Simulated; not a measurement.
**Magnetic state of GdMg from several starts**

Wanted: the moments of GdMg and the energy of each order that was tried.

Program: an electronic-structure code. Level of theory: LDA with U = 6 eV on Gd f; plane-wave spin-polarised DFT, collinear, default PAW files, self-consistent single point. Results are calculated unless marked as measured.

### 1. Starting point

Symmetry: Pm-3m, No. 221, cubic system. Conventional cell: a = 3.824 Å, b = 3.824 Å, c = 3.824 Å, α = 90.00°, β = 90.00°, γ = 90.00°. Nearest to Gd lie 8 Mg at 3.31 Å. Mg has 8 Gd at 3.31 Å nearest. Farther neighbours are not listed.

### 2. Run 1 (ferro +)

The first start has every moment pointing the same way.

The input, input.yaml:

```yaml
crystal:
  lattice:
    - [3.824, 0.0, 0.0]
    - [0.0, 3.824, 0.0]
    - [0.0, 0.0, 3.824]
  atoms:
    - { symbol: Gd, position: [0.0, 0.0, 0.0], spin: 7.0 }
    - { symbol: Mg, position: [0.5, 0.5, 0.5] }
magnetization:
  spin_polarized: true
kpoints:
  mp_grid: { grid: [10, 10, 10] }
hamiltonian:
  xc: lda
  hubbard:
    sites: [{ species: Gd, l: f, u_eff: 6.0 }]
    projectors: ortho-atomic
scf:
  occupations: { method: fermi_dirac, width: 0.1 }
  lower_state_search: "off"
checkpoint:
  write: ground.run
  compress: false
  write_wavefunctions: false
  write_every: 100000
```

Command:

```bash
$ dft run input.yaml --threads 4 --pin off --max-ram 8192MiB --backend cpu --events-out ev --progress --plain --runs-dir out
```

Numbers of over 12 decimals in the logs are rounded to 6 here.

Output:

```text
Engine: dft, aarch64-unknown-linux-gnu
Pseudopotentials: kind: paw
Pseudopotential: Gd, paw, valence charge 18, recommended cutoff 420 eV (normal), Gd.paw
Pseudopotential: Mg, paw, valence charge 10, recommended cutoff 420 eV (normal), Mg.paw
Functional definition: SPW92
  exchange = slater_x
  correlation = pw_c
Crystal: 2 atoms, lattice volume = 55.918 Å³
Basis set: ecut = 420 eV, 1045 PW (Γ)
Bands: 22, of which v1, the nominal top of the filled ones, is band 14 counted from 1 (13 counted from 0)
Symmetry: 48 space group operations
Space group: Pm-3m (ITA 221), of the structure as read, at distance tolerance 3.8e-5 Å
Magnetic group: BNS 221.92 (UNI 1594), of the structure as read, at distance tolerance 3.8e-5 Å
k-points: 56 of 1000
Non-local potential: Gd, projectors of the file, l = 0: 3, l = 1: 2, l = 2: 2, l = 3: 3
Non-local potential: Mg, projectors of the file, l = 0: 3, l = 1: 2, l = 2: 1
PAW form: soft (Blöchl's): semilocal exchange-correlation on the pseudo side does not see the compensation charge
PAW frozen core: Gd, regenerated for the run's functional, and the local potential with it (the file was generated under x = pbe(κ = 0.804, μ = 0.219515), c = pbe(β = 0.066725))
PAW frozen core: Mg, regenerated for the run's functional, and the local potential with it (the file was generated under x = pbe(κ = 0.804, μ = 0.219515), c = pbe(β = 0.066725))
PAW one-centre angular grid: Gd, 590 points (default); XC on 64 Gauss nodes
PAW one-centre angular grid: Mg, 110 points (default); XC on 64 Gauss nodes
Initial density: superposition of atomic densities (chi_scale 0.1, normalization cell)
Starting moments: Σ|m| = 7 μB on 1 of 2 sites
Initial wavefunctions: pseudopotential atomic-orbital guess
Functional: x = slater, c = lda
SCF iter   1: F=—  HF=-11026.203001 eV  |F-HF|=—  |Δ(HF+E_count)|=         —  Δρ=2.30e-1 (↑1.85e-1 ↓2.30e-1)  dr2=1.14e0  dr2_m=2.20e1  M=8.031 μB ∫|m|=8.031 μB  β_m=1.00  ethr=3.10e-3  ⟨swp⟩=5.8  Hψ=10466  notcnv=0
preconditioner: auto → Kerker (q_TF=auto, 2.431 Å⁻¹)  [metal: Δε(μ)=0.007 eV  Ē_g=7.026 eV  σ=0.100 eV  W_gap=0.02  n_scr=18 (ndim 8)  ℏωp=17.2 eV  f_vac=0.000  D(μ)=1.29/eV (n_scr^D=6)]
spin=Collinear: Kerker preconditioning applied to the charge; magnetization (m = ρ↑ − ρ↓) channel mixes plain (no charge-response kernel on spin).
SCF iter   2: F=—  HF=-11022.435647 eV  |F-HF|=—  |Δ(HF+E_count)|=    3.77e0  Δρ=2.88e-2 (↑7.23e-3 ↓2.88e-2)  dr2=4.73e-1  dr2_m=1.10e-1  M=7.879 μB ∫|m|=7.879 μB  β_m=0.30  ethr=3.10e-3  ⟨swp⟩=2.3  Hψ=5585  notcnv=0  defer=92
SCF iter   3: F=—  HF=-11025.781073 eV  |F-HF|=—  |Δ(HF+E_count)|=    3.35e0  Δρ=1.46e-2 (↑1.33e-2 ↓1.46e-2)  dr2=3.29e-2  dr2_m=9.40e-2  M=7.858 μB ∫|m|=7.858 μB  β_m=1.00  ethr=1.69e-3  ⟨swp⟩=2.7  Hψ=4898  notcnv=0  defer=92
SCF iter   4: F=—  HF=-11026.907144 eV  |F-HF|=—  |Δ(HF+E_count)|=    1.13e0  Δρ=1.70e-3 (↑1.70e-3 ↓1.69e-3)  dr2=5.37e-3  dr2_m=3.62e-4  M=7.788 μB ∫|m|=7.788 μB  β_m=0.30  ethr=1.18e-4  ⟨swp⟩=2.8  Hψ=5420  notcnv=0  defer=92
SCF iter   5: F=—  HF=-11027.705609 eV  |F-HF|=—  |Δ(HF+E_count)|=   7.98e-1  Δρ=2.95e-3 (↑2.95e-3 ↓2.24e-3)  dr2=4.90e-3  dr2_m=1.22e-3  M=7.775 μB ∫|m|=7.775 μB  β_m=0.30  ethr=1.92e-5  ⟨swp⟩=2.3  Hψ=4391  notcnv=0  defer=84
SCF iter   6: F=—  HF=-11028.073213 eV  |F-HF|=—  |Δ(HF+E_count)|=   3.68e-1  Δρ=1.88e-3 (↑1.88e-3 ↓1.69e-3)  dr2=1.78e-3  dr2_m=9.83e-4  M=7.762 μB ∫|m|=7.762 μB  β_m=0.30  ethr=1.75e-5  ⟨swp⟩=2.0  Hψ=4490  notcnv=0  defer=81
Mixer restart at iter 6: flushing history
spin-set hold released at iteration 6 (site moments contracting): the magnetisation degrees of freedom join the quasi-Newton model from the next iteration; the mixer history was flushed
SCF iter   7: F=—  HF=-11028.257975 eV  |F-HF|=—  |Δ(HF+E_count)|=   1.85e-1  Δρ=1.76e-3 (↑1.48e-3 ↓1.76e-3)  dr2=1.67e-3  dr2_m=7.96e-4  M=7.753 μB ∫|m|=7.753 μB  β_m=0.65  ethr=6.34e-6  ⟨swp⟩=2.0  Hψ=4290  notcnv=0  defer=81
SCF iter   8: F=—  HF=-11028.442282 eV  |F-HF|=—  |Δ(HF+E_count)|=   1.84e-1  Δρ=1.27e-3 (↑1.27e-3 ↓4.61e-4)  dr2=3.04e-4  dr2_m=3.76e-4  M=7.721 μB ∫|m|=7.721 μB  β_m=0.61  ethr=5.97e-6  ⟨swp⟩=2.6  Hψ=4726  notcnv=0  defer=81
SCF iter   9: F=—  HF=-11028.441966 eV  |F-HF|=—  |Δ(HF+E_count)|=   3.16e-4  Δρ=3.18e-4 (↑3.17e-4 ↓3.18e-4)  dr2=4.72e-6  dr2_m=5.05e-5  M=7.721 μB ∫|m|=7.721 μB  β_m=0.69  ethr=1.09e-6  ⟨swp⟩=2.0  Hψ=4464  notcnv=0  defer=71
SCF iter  10: F=—  HF=-11028.442028 eV  |F-HF|=—  |Δ(HF+E_count)|=   6.20e-5  Δρ=1.69e-4 (↑1.69e-4 ↓8.79e-5)  dr2=5.79e-6  dr2_m=7.85e-6  M=7.718 μB ∫|m|=7.718 μB  β_m=0.85  ethr=1.69e-8  ⟨swp⟩=2.3  Hψ=4093  notcnv=0  defer=71
SCF iter  11: F=—  HF=-11028.442035 eV  |F-HF|=—  |Δ(HF+E_count)|=   7.80e-6  Δρ=2.49e-5 (↑2.49e-5 ↓1.60e-5)  dr2=6.07e-7  dr2_m=1.42e-7  M=7.717 μB ∫|m|=7.717 μB  β_m=0.92  ethr=1.69e-8  ⟨swp⟩=2.0  Hψ=3880  notcnv=0  defer=71
SCF iter  12: F=-11028.442036 eV  HF=-11028.442036 eV  |F-HF|=2.27e-8  |Δ(HF+E_count)|=   1.45e-7  Δρ=4.98e-6 (↑4.98e-6 ↓4.13e-6)  dr2=4.55e-8  dr2_m=6.39e-9  M=7.716 μB ∫|m|=7.716 μB  ethr=3.57e-10  ⟨swp⟩=1.5  Hψ=6522  notcnv=0
SCF 1 converged in 12 iterations: F = -11028.442036 eV  dr2 = 4.55e-8
  greatest PAW one-centre occupation: 1.000 electrons in one spin orbital (limit 2), on the Mg atom at site 1 (counted from 0), in its partial waves of l = 1
SCF converged after 12 iterations
Magnetization: 7.7160 μB (17.8580 up, 10.1420 down)
Absolute magnetization: 7.7163 μB (∫|ρ↑−ρ↓|, with the PAW one-centre terms)
Spin contamination: 0.0104 ħ² per cell (⟨S²⟩ above its minimum at these occupations)
Per-site moments (μB) at R_I (Å): [(7.320031, 1.366068), (0.054011, 1.366068)]
Free energy (F): -11028.442036 eV
Harris-Foulkes:  -11028.442036 eV  (|F-HF|=2.27e-8)
Internal energy: -11028.383954 eV  (E = F + TS)
E sigma→0 (E₀):  -11028.412995 eV
Entropy (-TS):   -0.058082 eV (-29.041 meV/atom)
Fermi energy:    9.241744 eV
--- Per-component energies (eV) ---
  E_band       = -431.402632
  E_kinetic    = 479.902833
  E_local      = -3775.006260  (includes V_loc(G=0)·N_el)
  E_nonlocal   = 388.283179
  E_hartree    = 1460.484890
  E_xc         = -259.774875
  E_vxc        = -289.432788  (∫ρ·V_xc dr)
  E_hubbard    = 0.043043  (on-site DFT+U / exact-exchange correction)
  E_vhub       = -20.918572  (the Hubbard potential's part of the band-sum identity)
  E_paw        = -6515.154394  (= ΣΔE_a)
  E_vpaw       = -135.204941  (= ΣTr[D̂ρ^β])
  E_aug_tail   = 0.000002  (compensation charges beyond the density's cutoff)
  E_ewald      = -2808.591882
  E_core_change = 1.429512  (= ΣΔE_core)
  E_smearing   = -0.058082  (= −TS)
  E_closure    = 0.000000  (closes the sum)
  Σ components = -11028.442036   (vs F -11028.442036, Δ=0.00e0)
Occupation matrices written to <dir>
```

It took 3.4 s on 4 threads of Arm Neoverse V1, shared host; peak memory 0.42 GiB.

In the SCF lines HF is the Harris–Foulkes energy and dr2 the Hartree energy of the density residual, in eV; the loop may stop once dr2 is under the threshold and the program's other checks hold. Hψ counts applications of the Hamiltonian.

Site moment by atom:

```csv
atom,site moment (μB)
Gd1,7.32
Mg2,0.05
```

The run ends ferromagnetic, with moments up to 7.32 μB.

### 3. Order 2, typed as antiferro q=(1/2,1/2,1/2) +−

Wavevectors q are in fractions of the reciprocal vectors of the first cell as typed.

Now an order with opposed moments, at the same cutoff and smearing.

This order needs a doubled cell of 4 atoms.

input.yaml, the sections that differ from step 2:

```yaml
crystal:
  lattice:
    - [7.648, 0.0, 0.0]
    - [3.824, 3.824, 0.0]
    - [3.824, 0.0, 3.824]
  atoms:
    - { symbol: Gd, position: [0.0, 0.0, 0.0], spin: 7.0 }
    - { symbol: Gd, position: [0.5, 0.0, 0.0], spin: -7.0 }
    - { symbol: Mg, position: [0.75, 0.5, 0.5] }
    - { symbol: Mg, position: [0.25, 0.5, 0.5] }
kpoints:
  mp_grid: { grid: [5, 10, 10] }
# magnetization, hamiltonian, scf, checkpoint: as in step 2
```

Output:

```text
[...]
Crystal: 4 atoms, lattice volume = 111.837 Å³
Basis set: ecut = 420 eV, 2133 PW (Γ)
Bands: 42, of which v1, the nominal top of the filled ones, is band 28 counted from 1 (27 counted from 0)
[... 1 set-up line left out ...]
[...]
k-points: 28 of 500
[...]
Starting moments: Σ|m| = 14 μB on 2 of 4 sites
Starting magnetic order: antiferromagnet; a translation exchanges its spin sublattices: spin-degenerate at every k-point
[...]
SCF iter   1: F=—  HF=-22052.391409 eV  |F-HF|=—  |Δ(HF+E_count)|=         —  Δρ=2.09e-1 (↑2.09e-1 ↓2.09e-1)  dr2=2.28e0  dr2_m=4.41e1  M=0.000 μB ∫|m|=15.146 μB  β_m=1.00  ethr=3.10e-3  ⟨swp⟩=5.9  Hψ=4450  notcnv=0  defer=5
[...]
SCF iter  12: F=-22056.819091 eV  HF=-22056.819091 eV  |F-HF|=1.42e-8  |Δ(HF+E_count)|=   1.72e-7  Δρ=2.17e-6 (↑2.17e-6 ↓2.17e-6)  dr2=2.10e-8  dr2_m=2.17e-9  M=0.000 μB ∫|m|=14.743 μB  ethr=1.79e-10  ⟨swp⟩=1.5  Hψ=3247  notcnv=0
SCF 1 converged in 12 iterations: F = -22056.819091 eV  dr2 = 2.10e-8
[...]
SCF converged after 12 iterations
Magnetization: 0.0000 μB (28.0000 up, 28.0000 down)
Absolute magnetization: 14.7429 μB (∫|ρ↑−ρ↓|, with the PAW one-centre terms)
[...]
Per-site moments (μB) at R_I (Å): [(7.215073, 1.366068), (-7.215073, 1.366068), (-3.579183231007884e-17, 1.366068), (-5.270972345387297e-18, 1.366068)]
Free energy (F): -22056.819091 eV
[...]
Internal energy: -22056.675160 eV  (E = F + TS)
E sigma→0 (E₀):  -22056.747126 eV
Entropy (-TS):   -0.143931 eV (-35.983 meV/atom)
Fermi energy:    9.228208 eV
[...]
Occupation matrices written to <dir>
```

Run time: 2.9 s. Hardware: 4 threads; peak memory 0.61 GiB; 11 s of CPU time.

Site moment by atom:

```csv
atom,site moment (μB)
Gd1,7.22
Gd2,-7.22
Mg3,0.00
Mg4,0.00
```

The run ends antiferromagnetic, with moments up to 7.22 μB, 16.2 meV an atom above the first run in free energy.

### 4. Order 3, typed as antiferro q=(0,1/2,1/2) +−

The density is converged from the given moments; the state reached depends on that start.

The cell is doubled to 4 atoms to hold this order.

This run holds the same structure in another cell (a 7.648 → 3.824 Å, b 5.408 → 7.648 Å, α 60.0 → 45.0°, β 45.0 → 90.0°, γ 45.0 → 90.0°).

input.yaml, the sections that differ from step 3:

```yaml
crystal:
  lattice:
    - [3.824, 0.0, 0.0]
    - [0.0, 7.648, 0.0]
    - [0.0, 3.824, 3.824]
  atoms:
    - { symbol: Gd, position: [0.0, 0.0, 0.0], spin: 7.0 }
    - { symbol: Gd, position: [0.0, 0.5, 0.0], spin: -7.0 }
    - { symbol: Mg, position: [0.5, 0.0, 0.5] }
    - { symbol: Mg, position: [0.5, 0.5, 0.5] }
kpoints:
  mp_grid: { grid: [10, 5, 10] }
# magnetization, hamiltonian, scf, checkpoint: as in step 3
```

Output:

```text
[...]
Crystal: 4 atoms, lattice volume = 111.837 Å³
Basis set: ecut = 420 eV, 2137 PW (Γ)
Bands: 42, of which v1, the nominal top of the filled ones, is band 28 counted from 1 (27 counted from 0)
Symmetry: 16 space group operations
[...]
k-points: 72 of 500
[...]
Starting moments: Σ|m| = 14 μB on 2 of 4 sites
[...]
Per-site moments (μB) at R_I (Å): [(7.295125, 1.366068), (-7.295125, 1.366068), (-2.818567360710056e-16, 1.366068), (2.3496100370458774e-16, 1.366068)]
Free energy (F): -22056.864012 eV
[...]
Internal energy: -22056.718891 eV  (E = F + TS)
E sigma→0 (E₀):  -22056.791451 eV
Entropy (-TS):   -0.145122 eV (-36.280 meV/atom)
Fermi energy:    9.230632 eV
[...]
Occupation matrices written to <dir>
[key lines of the parts left out:]
SCF converged after 13 iterations
Magnetization: 0.0000 μB (28.0000 up, 28.0000 down)
```

The job ended after 8.9 s (4 threads; peak memory 0.82 GiB; 34 s of CPU time).

Site moment by atom:

```csv
atom,site moment (μB)
Gd1,7.30
Gd2,-7.30
Mg3,0.00
Mg4,0.00
```

The run ends antiferromagnetic, with moments up to 7.30 μB, 5.01 meV an atom above the first run in free energy.

### 5. Start 4: antiferro q=(0,0,1/2) +−

The density is converged from the given moments; the state reached depends on that start.

The cell is doubled to 4 atoms to hold this order.

This run holds the same structure in another cell (b 7.648 → 3.824 Å, c 5.408 → 7.648 Å, α 45.0 → 90.0°).

input.yaml, the sections that differ from step 4:

```yaml
crystal:
  lattice:
    - [3.824, 0.0, 0.0]
    - [0.0, 3.824, 0.0]
    - [0.0, 0.0, 7.648]
  atoms:
    - { symbol: Gd, position: [0.0, 0.0, 0.0], spin: 7.0 }
    - { symbol: Gd, position: [0.0, 0.0, 0.5], spin: -7.0 }
    - { symbol: Mg, position: [0.5, 0.5, 0.25] }
    - { symbol: Mg, position: [0.5, 0.5, 0.75] }
kpoints:
  mp_grid: { grid: [10, 10, 5] }
# magnetization, hamiltonian, scf, checkpoint: as in step 4
```

Output:

```text
[...]
Crystal: 4 atoms, lattice volume = 111.837 Å³
Basis set: ecut = 420 eV, 2153 PW (Γ)
Bands: 42, of which v1, the nominal top of the filled ones, is band 28 counted from 1 (27 counted from 0)
[... 1 set-up line left out ...]
[...]
k-points: 63 of 500
[...]
Starting moments: Σ|m| = 14 μB on 2 of 4 sites
[...]
Per-site moments (μB) at R_I (Å): [(7.304604, 1.366068), (-7.304604, 1.366068), (-1.403750899209074e-15, 1.366068), (1.5390804923547497e-15, 1.366068)]
Free energy (F): -22056.881071 eV
[...]
Internal energy: -22056.749382 eV  (E = F + TS)
E sigma→0 (E₀):  -22056.815227 eV
Entropy (-TS):   -0.131689 eV (-32.922 meV/atom)
Fermi energy:    9.229494 eV
[...]
Occupation matrices written to <dir>
[key lines of the parts left out:]
SCF converged after 13 iterations
Magnetization: 0.0000 μB (28.0000 up, 28.0000 down)
```

It took 7.2 s on 4 threads; peak memory 0.76 GiB.

The run ends antiferromagnetic, with moments up to 7.30 μB, 0.750 meV an atom above the first run in free energy.

### 6. The states side by side

Lowest of the starts tried; no proof of the ground state. Ranking, by row:

```csv
typed order,final state,order kept,energy over the lowest (meV an atom),energy (meV a magnetic atom),largest moment (μB),net moment (μB a cell),atoms
ferro +,ferromagnetic,yes,0,0,7.32,7.716,2
"antiferro q=(0,0,1/2) +-",antiferromagnetic,yes,0.75,1.5,7.305,0,4
"antiferro q=(0,1/2,1/2) +-",antiferromagnetic,yes,5.015,10.03,7.295,0,4
"antiferro q=(1/2,1/2,1/2) +-",antiferromagnetic,yes,16.25,32.49,7.215,0,4
```

### 7. Against a Heisenberg model

Couplings from a run on the lowest state (constrained moments), for some of the shells:

```csv
pair,distance (Å),mean J (meV),range within the shell (meV)
Gd–Gd,3.82,2.09,0
Gd–Gd,5.41,-1.13,0
Gd–Gd,6.62,-0.159,0
Gd–Gd,7.65,0.203,0
Gd–Gd,8.55,0.137,0
Gd–Gd,9.37,0.105,0
```

With E = −Σ J e·e over ordered pairs, summed pair by pair out to 10.82 Å, the orders cost (meV a magnetic atom):

```csv
typed order,self-consistent,from the couplings
ferro +,0.0,0.0
"antiferro q=(0,0,1/2) +-",1.5,-6.8
"antiferro q=(0,1/2,1/2) +-",10.0,6.4
"antiferro q=(1/2,1/2,1/2) +-",32.5,29.1
```

### 8. What came out

- lowest state found: ferromagnetic (typed ferro +)
- largest site moment in that state: 7.32 μB
- net moment a cell in that state: 7.72 μB
- next state: antiferromagnetic, 1.50 meV a magnetic atom higher

What this shows: Of the runs that finished, the ferromagnetic state from the start «ferro +» lies lowest, with moments up to 7.32 μB, 1.5 meV a magnetic atom below the next, an antiferromagnetic state. The two lowest states lie so close that the mesh, the functional or spin–orbit coupling could swap them. The moments on Gd change by no more than 2 % between the orders, so they keep their size. A coupling run on the lowest state with moments reads a negative rotation (-5.5 meV a cell at q = (0.00, 0.00, -0.50) of its cell, a point of a coarse mesh), so another order, collinear or not, may lie lower; for orders in the ranking the self-consistent energies outweigh this reading. The couplings rank the orders otherwise than the self-consistent runs; why was not tested. These are free energies at a smearing of 0.1 eV.

What this leaves open: Only free energies at a smearing of 0.1 eV are compared; with states at the Fermi level the differences shift at zero width. Only the starts of this study were tried; further patterns, canted and longer-period orders are not in the ranking. The cell is a database entry; whether it is the phase that this substance takes at low temperature was not checked, so the results belong to this structure alone. The program's own search for lower states was off in the run that this rests on. The 4f shell is half filled, so it carries no orbital moment to first order.

[Logs and program files are shortened in this print: banners, set-up blocks, solver, clock and traceback lines can be left out without a mark of their own.]

[Logs are printed without paths, hosts, clocks, repeated set-up lines and the standing remarks that a program may print on its own settings, such as how far it seeks lower states.]

[Hosts, paths, dates, database ids (printed as entryN), source tags and the programs' standing remarks are cut or masked in the printed files.]

[Where a cell is said to come from a database of computed structures, the database is the Materials Project.]
